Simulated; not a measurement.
# Preparing ZnO (P6_3mc) as a host crystal, part 2 of 3

Aim: the runs on the perfect crystal ZnO (P6_3mc) that a defect calculation needs first.

Plane-wave PAW DFT, r2SCAN; single point of the host's primitive cell on a dense mesh; PAW set soft_1 (the session's first sound run).

So far: Set-up; Primitive cell on a dense mesh; Self-consistent run.

## 4. Defect free supercell relaxed from its symmetric sites

This cell, the one that will hold the defects, is built from the relaxed host. Its coarser k-points can move the atoms a little, so it is relaxed from the symmetric sites, as the reference for the test of stability.

This step: plane-wave PAW DFT, r2SCAN; relaxation of the defect-free supercell from its symmetric sites; PAW set soft_1.

The input, pristine.symmetric/input.yaml:

```yaml
crystal:
  lattice:
    - [9.7046864809, 0.0, 0.0]
    - [-4.8523432405, 8.4045050282, 0.0]
    - [0.0, 0.0, 10.4244170012]
  atoms:
    - { symbol: Zn, position: [0.2222222222, 0.1111111111, 0.250208758] }
    - { symbol: Zn, position: [0.1111111111, 0.2222222222, 0.000208758] }
    - { symbol: O, position: [0.2222222222, 0.1111111111, 0.439946242] }
    - { symbol: O, position: [0.1111111111, 0.2222222222, 0.189946242] }
    - { symbol: Zn, position: [0.2222222222, 0.1111111111, 0.750208758] }
    - { symbol: Zn, position: [0.1111111111, 0.2222222222, 0.500208758] }
    - { symbol: O, position: [0.2222222222, 0.1111111111, 0.939946242] }
    - { symbol: O, position: [0.1111111111, 0.2222222222, 0.689946242] }
    - { symbol: Zn, position: [0.2222222222, 0.4444444444, 0.250208758] }
    - { symbol: Zn, position: [0.1111111111, 0.5555555556, 0.000208758] }
    - { symbol: O, position: [0.2222222222, 0.4444444444, 0.439946242] }
    - { symbol: O, position: [0.1111111111, 0.5555555556, 0.189946242] }
    - { symbol: Zn, position: [0.2222222222, 0.4444444444, 0.750208758] }
    - { symbol: Zn, position: [0.1111111111, 0.5555555556, 0.500208758] }
    - { symbol: O, position: [0.2222222222, 0.4444444444, 0.939946242] }
    - { symbol: O, position: [0.1111111111, 0.5555555556, 0.689946242] }
    - { symbol: Zn, position: [0.2222222222, 0.7777777778, 0.250208758] }
    - { symbol: Zn, position: [0.1111111111, 0.8888888889, 0.000208758] }
    - { symbol: O, position: [0.2222222222, 0.7777777778, 0.439946242] }
    - { symbol: O, position: [0.1111111111, 0.8888888889, 0.189946242] }
    - { symbol: Zn, position: [0.2222222222, 0.7777777778, 0.750208758] }
    - { symbol: Zn, position: [0.1111111111, 0.8888888889, 0.500208758] }
    - { symbol: O, position: [0.2222222222, 0.7777777778, 0.939946242] }
    - { symbol: O, position: [0.1111111111, 0.8888888889, 0.689946242] }
    - { symbol: Zn, position: [0.5555555556, 0.1111111111, 0.250208758] }
    - { symbol: Zn, position: [0.4444444444, 0.2222222222, 0.000208758] }
    - { symbol: O, position: [0.5555555556, 0.1111111111, 0.439946242] }
    - { symbol: O, position: [0.4444444444, 0.2222222222, 0.189946242] }
    - { symbol: Zn, position: [0.5555555556, 0.1111111111, 0.750208758] }
    - { symbol: Zn, position: [0.4444444444, 0.2222222222, 0.500208758] }
    - { symbol: O, position: [0.5555555556, 0.1111111111, 0.939946242] }
    - { symbol: O, position: [0.4444444444, 0.2222222222, 0.689946242] }
    - { symbol: Zn, position: [0.5555555556, 0.4444444444, 0.250208758] }
    - { symbol: Zn, position: [0.4444444444, 0.5555555556, 0.000208758] }
    - { symbol: O, position: [0.5555555556, 0.4444444444, 0.439946242] }
    - { symbol: O, position: [0.4444444444, 0.5555555556, 0.189946242] }
    - { symbol: Zn, position: [0.5555555556, 0.4444444444, 0.750208758] }
    - { symbol: Zn, position: [0.4444444444, 0.5555555556, 0.500208758] }
    - { symbol: O, position: [0.5555555556, 0.4444444444, 0.939946242] }
    - { symbol: O, position: [0.4444444444, 0.5555555556, 0.689946242] }
    - { symbol: Zn, position: [0.5555555556, 0.7777777778, 0.250208758] }
    - { symbol: Zn, position: [0.4444444444, 0.8888888889, 0.000208758] }
    - { symbol: O, position: [0.5555555556, 0.7777777778, 0.439946242] }
    - { symbol: O, position: [0.4444444444, 0.8888888889, 0.189946242] }
    - { symbol: Zn, position: [0.5555555556, 0.7777777778, 0.750208758] }
    - { symbol: Zn, position: [0.4444444444, 0.8888888889, 0.500208758] }
    - { symbol: O, position: [0.5555555556, 0.7777777778, 0.939946242] }
    - { symbol: O, position: [0.4444444444, 0.8888888889, 0.689946242] }
    - { symbol: Zn, position: [0.8888888889, 0.1111111111, 0.250208758] }
    - { symbol: Zn, position: [0.7777777778, 0.2222222222, 0.000208758] }
    - { symbol: O, position: [0.8888888889, 0.1111111111, 0.439946242] }
    - { symbol: O, position: [0.7777777778, 0.2222222222, 0.189946242] }
    - { symbol: Zn, position: [0.8888888889, 0.1111111111, 0.750208758] }
    - { symbol: Zn, position: [0.7777777778, 0.2222222222, 0.500208758] }
    - { symbol: O, position: [0.8888888889, 0.1111111111, 0.939946242] }
    - { symbol: O, position: [0.7777777778, 0.2222222222, 0.689946242] }
    - { symbol: Zn, position: [0.8888888889, 0.4444444444, 0.250208758] }
    - { symbol: Zn, position: [0.7777777778, 0.5555555556, 0.000208758] }
    - { symbol: O, position: [0.8888888889, 0.4444444444, 0.439946242] }
    - { symbol: O, position: [0.7777777778, 0.5555555556, 0.189946242] }
    - { symbol: Zn, position: [0.8888888889, 0.4444444444, 0.750208758] }
    - { symbol: Zn, position: [0.7777777778, 0.5555555556, 0.500208758] }
    - { symbol: O, position: [0.8888888889, 0.4444444444, 0.939946242] }
    - { symbol: O, position: [0.7777777778, 0.5555555556, 0.689946242] }
    - { symbol: Zn, position: [0.8888888889, 0.7777777778, 0.250208758] }
    - { symbol: Zn, position: [0.7777777778, 0.8888888889, 0.000208758] }
    - { symbol: O, position: [0.8888888889, 0.7777777778, 0.439946242] }
    - { symbol: O, position: [0.7777777778, 0.8888888889, 0.189946242] }
    - { symbol: Zn, position: [0.8888888889, 0.7777777778, 0.750208758] }
    - { symbol: Zn, position: [0.7777777778, 0.8888888889, 0.500208758] }
    - { symbol: O, position: [0.8888888889, 0.7777777778, 0.939946242] }
    - { symbol: O, position: [0.7777777778, 0.8888888889, 0.689946242] }
basis:
  ecutwfc: 500
  xc_grid: 2
hamiltonian:
  xc: r2scan
  pseudopotentials: { kind: paw, paw: { folder: soft_1 } }
kpoints:
  mp_grid: { grid: [1, 1, 1], shift: [0.25, 0.25, 0.25] }
scf:
  occupations: { method: fermi_dirac, width: 0.01 }
  max_iter: 80
output:
  forces: true
relax:
  f_tol: 0.01
  max_steps: 60
  escape_saddle: false
checkpoint:
  write: "../pristine.symmetric.run"
  compress: false
  write_wavefunctions: false
  write_every: 100000
```

Command:

```
$ dft run input.yaml --threads 8 --pin off --max-ram 15073MiB --backend cpu --events-out ev --progress --plain --runs-dir out
```

Numbers of over 12 decimals in the logs are rounded to 6 here.

What it wrote:

```text
[... repeated set-up lines and file paths are left out, and long positions are rounded to six places ...]
[...]
Crystal: 72 atoms, lattice volume = 850.248 Å³
Basis set: ecut = 500 eV, 21561 PW (Γ), exchange–correlation on 144×144×160 points (8 copies of the dense FFT grid, shifted against one another)
Bands: 396, of which v1, the nominal top of the filled ones, is band 324 counted from 1 (323 counted from 0)
Symmetry: 36 space group operations
k-points: 1
[...]
SCF iter   1: F=—  HF=-140235.940389 eV  |F-HF|=—  |Δ(HF+E_count)|=         —  Δρ=1.24e-1  dr2=6.87e1  dr2_τ=1.53e0  ethr=3.10e-3  ⟨swp⟩=7.0  Hψ=1687  notcnv=0  defer=3
[...]
SCF iter   9: F=-140218.126219 eV  HF=-140218.126219 eV  |F-HF|=2.62e-7  |Δ(HF+E_count)|=   4.21e-7  Δρ=1.21e-5  dr2=7.87e-7  dr2_τ=4.88e-8  ethr=3.86e-10  ⟨swp⟩=3.0  Hψ=1559  notcnv=0
SCF 1 converged in 9 iterations: F = -140218.126219 eV  dr2 = 7.87e-7
[...]
relax step   1: F+E_penalty+E_count = -140218.12621872 eV  Δ(F+E_penalty+E_count) = +0.000e0 eV  max|allowed force component| = 1.065e-2 eV/Å  Δτ_max = 0.0000 Å  (9 SCF iters, dr2 threshold 2.50e-6 eV, accepted)
[... the SCF cycles and remarks between the steps are left out from here to the last step ...]
relax step   2: F+E_penalty+E_count = -140218.12661431 eV  Δ(F+E_penalty+E_count) = -3.956e-4 eV  max|allowed force component| = 8.635e-3 eV/Å  Δτ_max = 0.0011 Å  (5 SCF iters, accepted)
SCF iter   1: F=—  HF=-140218.125186 eV  |F-HF|=—  |Δ(HF+E_count)|=         —  Δρ=6.02e-4  dr2=1.39e-3  dr2_τ=6.01e-3  ethr=1.76e-6  ⟨swp⟩=3.0  Hψ=776  notcnv=0  defer=45
[...]
SCF iter   6: F=-140218.127128 eV  HF=-140218.127128 eV  |F-HF|=1.02e-9  |Δ(HF+E_count)|=   1.30e-7  Δρ=1.46e-6  dr2=1.27e-8  dr2_τ=9.20e-10  ethr=1.54e-11  ⟨swp⟩=2.0  Hψ=1305  notcnv=0
SCF 3 converged in 6 iterations: F = -140218.127128 eV  dr2 = 1.27e-8
relax step   3: F+E_penalty+E_count = -140218.12712816 eV  Δ(F+E_penalty+E_count) = -5.138e-4 eV  max|allowed force component| = 1.495e-3 eV/Å  Δτ_max = 0.0027 Å  (6 SCF iters, accepted)
iter 1 solved again at ethr=2.01e-12 eV; its pass at ethr=3.10e-3 eV (dr2=1.30e-8 eV) is discarded
[...]
SCF iter   2: F=-140218.127128 eV  HF=-140218.127128 eV  |F-HF|=1.28e-9  |Δ(HF+E_count)|=   1.46e-9  Δρ=7.21e-7  dr2=3.73e-9  dr2_τ=1.22e-10  ethr=1.96e-12  ⟨swp⟩=3.0  Hψ=1004  notcnv=0
SCF 4 converged in 2 iterations: F = -140218.127128 eV  dr2 = 3.73e-9
SCF converged after 2 iterations
Free energy (F): -140218.127128 eV
[...]
Internal energy: -140218.127128 eV  (E = F + TS)
E sigma→0 (E₀):  -140218.127128 eV
Fermi energy:    8.111535 eV
[...]
--- Forces (eV/Å), atoms counted from 1 ---
  atom   1  Zn    -0.00112106     0.00065608     0.00040826
  atom   2  Zn     0.00112871    -0.00064282     0.00040826
  atom   3  O     -0.00149447     0.00085360     0.00033266
  atom   4  O      0.00148647    -0.00086745     0.00033266
  atom   5  Zn    -0.00112106     0.00065608     0.00040826
  atom   6  Zn     0.00112871    -0.00064282     0.00040826
  atom   7  O     -0.00149447     0.00085360     0.00033266
  atom   8  O      0.00148647    -0.00086745     0.00033266
  atom   9  Zn    -0.00112106     0.00065608     0.00040826
  atom  10  Zn     0.00112871    -0.00064282     0.00040826
  atom  11  O     -0.00149447     0.00085360     0.00033266
  atom  12  O      0.00148647    -0.00086745     0.00033266
  atom  13  Zn    -0.00112106     0.00065608     0.00040826
  atom  14  Zn     0.00112871    -0.00064282     0.00040826
  atom  15  O     -0.00149447     0.00085360     0.00033266
  atom  16  O      0.00148647    -0.00086745     0.00033266
  atom  17  Zn    -0.00112106     0.00065608     0.00040826
  atom  18  Zn     0.00112871    -0.00064282     0.00040826
  atom  19  O     -0.00149447     0.00085360     0.00033266
  atom  20  O      0.00148647    -0.00086745     0.00033266
  atom  21  Zn    -0.00112106     0.00065608     0.00040826
  atom  22  Zn     0.00112871    -0.00064282     0.00040826
  atom  23  O     -0.00149447     0.00085360     0.00033266
  atom  24  O      0.00148647    -0.00086745     0.00033266
  atom  25  Zn    -0.00112106     0.00065608     0.00040826
  atom  26  Zn     0.00112871    -0.00064282     0.00040826
  atom  27  O     -0.00149447     0.00085360     0.00033266
  atom  28  O      0.00148647    -0.00086745     0.00033266
  atom  29  Zn    -0.00112106     0.00065608     0.00040826
  atom  30  Zn     0.00112871    -0.00064282     0.00040826
  atom  31  O     -0.00149447     0.00085360     0.00033266
  atom  32  O      0.00148647    -0.00086745     0.00033266
  atom  33  Zn    -0.00112106     0.00065608     0.00040826
  atom  34  Zn     0.00112871    -0.00064282     0.00040826
  atom  35  O     -0.00149447     0.00085360     0.00033266
  atom  36  O      0.00148647    -0.00086745     0.00033266
  atom  37  Zn    -0.00112106     0.00065608     0.00040826
  atom  38  Zn     0.00112871    -0.00064282     0.00040826
  atom  39  O     -0.00149447     0.00085360     0.00033266
  atom  40  O      0.00148647    -0.00086745     0.00033266
[...]
atom  61  Zn    -0.00112106     0.00065608     0.00040826
  atom  62  Zn     0.00112871    -0.00064282     0.00040826
  atom  63  O     -0.00149447     0.00085360     0.00033266
  atom  64  O      0.00148647    -0.00086745     0.00033266
  atom  65  Zn    -0.00112106     0.00065608     0.00040826
  atom  66  Zn     0.00112871    -0.00064282     0.00040826
  atom  67  O     -0.00149447     0.00085360     0.00033266
  atom  68  O      0.00148647    -0.00086745     0.00033266
  atom  69  Zn    -0.00112106     0.00065608     0.00040826
  atom  70  Zn     0.00112871    -0.00064282     0.00040826
  atom  71  O     -0.00149447     0.00085360     0.00033266
  atom  72  O      0.00148647    -0.00086745     0.00033266
  max |Σ_I F_I| component: 2.67e-2 eV/Å
--- Relaxed structure (3 steps of the walk, 3 accepted, 0 SCFs on fresh bases) ---
  F+E_penalty+E_count = -140218.12712816 eV   max|allowed force component| = 1.495e-3 eV/Å
  atoms:
    - { symbol: Zn, position: [0.222442, 0.110888, 0.250132] }
    - { symbol: Zn, position: [0.110888, 0.222442, 0.000132] }
    - { symbol: O, position: [0.222075, 0.111261, 0.440023] }
    - { symbol: O, position: [0.111261, 0.222075, 0.190023] }
    - { symbol: Zn, position: [0.222442, 0.110888, 0.750132] }
    - { symbol: Zn, position: [0.110888, 0.222442, 0.500132] }
    - { symbol: O, position: [0.222075, 0.111261, 0.940023] }
    - { symbol: O, position: [0.111261, 0.222075, 0.690023] }
    - { symbol: Zn, position: [0.222442, 0.444221, 0.250132] }
    - { symbol: Zn, position: [0.110888, 0.555776, 0.000132] }
    - { symbol: O, position: [0.222075, 0.444595, 0.440023] }
    - { symbol: O, position: [0.111261, 0.555408, 0.190023] }
    - { symbol: Zn, position: [0.222442, 0.444221, 0.750132] }
    - { symbol: Zn, position: [0.110888, 0.555776, 0.500132] }
    - { symbol: O, position: [0.222075, 0.444595, 0.940023] }
    - { symbol: O, position: [0.111261, 0.555408, 0.690023] }
    - { symbol: Zn, position: [0.222442, 0.777555, 0.250132] }
    - { symbol: Zn, position: [0.110888, 0.889109, 0.000132] }
    - { symbol: O, position: [0.222075, 0.777928, 0.440023] }
    - { symbol: O, position: [0.111261, 0.888741, 0.190023] }
    - { symbol: Zn, position: [0.222442, 0.777555, 0.750132] }
    - { symbol: Zn, position: [0.110888, 0.889109, 0.500132] }
    - { symbol: O, position: [0.222075, 0.777928, 0.940023] }
    - { symbol: O, position: [0.111261, 0.888741, 0.690023] }
    - { symbol: Zn, position: [0.555776, 0.110888, 0.250132] }
    - { symbol: Zn, position: [0.444221, 0.222442, 0.000132] }
    - { symbol: O, position: [0.555408, 0.111261, 0.440023] }
    - { symbol: O, position: [0.444595, 0.222075, 0.190023] }
    - { symbol: Zn, position: [0.555776, 0.110888, 0.750132] }
    - { symbol: Zn, position: [0.444221, 0.222442, 0.500132] }
    - { symbol: O, position: [0.555408, 0.111261, 0.940023] }
    - { symbol: O, position: [0.444595, 0.222075, 0.690023] }
    - { symbol: Zn, position: [0.555776, 0.444221, 0.250132] }
    - { symbol: Zn, position: [0.444221, 0.555776, 0.000132] }
    - { symbol: O, position: [0.555408, 0.444595, 0.440023] }
    - { symbol: O, position: [0.444595, 0.555408, 0.190023] }
    - { symbol: Zn, position: [0.555776, 0.444221, 0.750132] }
    - { symbol: Zn, position: [0.444221, 0.555776, 0.500132] }
    - { symbol: O, position: [0.555408, 0.444595, 0.940023] }
    - { symbol: O, position: [0.444595, 0.555408, 0.690023] }
    - { symbol: Zn, position: [0.555776, 0.777555, 0.250132] }
    - { symbol: Zn, position: [0.444221, 0.889109, 0.000132] }
    - { symbol: O, position: [0.555408, 0.777928, 0.440023] }
    - { symbol: O, position: [0.444595, 0.888741, 0.190023] }
    - { symbol: Zn, position: [0.555776, 0.777555, 0.750132] }
    - { symbol: Zn, position: [0.444221, 0.889109, 0.500132] }
    - { symbol: O, position: [0.555408, 0.777928, 0.940023] }
    - { symbol: O, position: [0.444595, 0.888741, 0.690023] }
    - { symbol: Zn, position: [0.889109, 0.110888, 0.250132] }
    - { symbol: Zn, position: [0.777555, 0.222442, 0.000132] }
    - { symbol: O, position: [0.888741, 0.111261, 0.440023] }
    - { symbol: O, position: [0.777928, 0.222075, 0.190023] }
    - { symbol: Zn, position: [0.889109, 0.110888, 0.750132] }
    - { symbol: Zn, position: [0.777555, 0.222442, 0.500132] }
    - { symbol: O, position: [0.888741, 0.111261, 0.940023] }
    - { symbol: O, position: [0.777928, 0.222075, 0.690023] }
    - { symbol: Zn, position: [0.889109, 0.444221, 0.250132] }
    - { symbol: Zn, position: [0.777555, 0.555776, 0.000132] }
    - { symbol: O, position: [0.888741, 0.444595, 0.440023] }
    - { symbol: O, position: [0.777928, 0.555408, 0.190023] }
    - { symbol: Zn, position: [0.889109, 0.444221, 0.750132] }
    - { symbol: Zn, position: [0.777555, 0.555776, 0.500132] }
    - { symbol: O, position: [0.888741, 0.444595, 0.940023] }
    - { symbol: O, position: [0.777928, 0.555408, 0.690023] }
    - { symbol: Zn, position: [0.889109, 0.777555, 0.250132] }
    - { symbol: Zn, position: [0.777555, 0.889109, 0.000132] }
    - { symbol: O, position: [0.888741, 0.777928, 0.440023] }
    - { symbol: O, position: [0.777928, 0.888741, 0.190023] }
    - { symbol: Zn, position: [0.889109, 0.777555, 0.750132] }
    - { symbol: Zn, position: [0.777555, 0.889109, 0.500132] }
    - { symbol: O, position: [0.888741, 0.777928, 0.940023] }
    - { symbol: O, position: [0.777928, 0.888741, 0.690023] }
```

It took 59 s on 8 threads of Arm Neoverse V1, shared host; peak memory 2.5 GiB.

Hardly anything moved in the relaxation; the energy changed by under 0.2 meV an atom.

[end of part 2 of 3]

[Logs are printed without paths, hosts, clocks, repeated set-up lines and the standing remarks that a program may print on its own settings, such as how far it seeks lower states.]

[Hosts, paths, dates, database ids (printed as entryN), source tags and the programs' standing remarks are cut or masked in the printed files.]

[Runs of the host that timed out are not shown.]

[For some hosts the program warned that the k-mesh of the response run may be too coarse for force constants and the static dielectric constant; such warnings are not always shown.]

[The program warned that the k-mesh of a response run behind this text may be too coarse: force constants, and the static dielectric constant and all else formed from them, are not shown converged.]
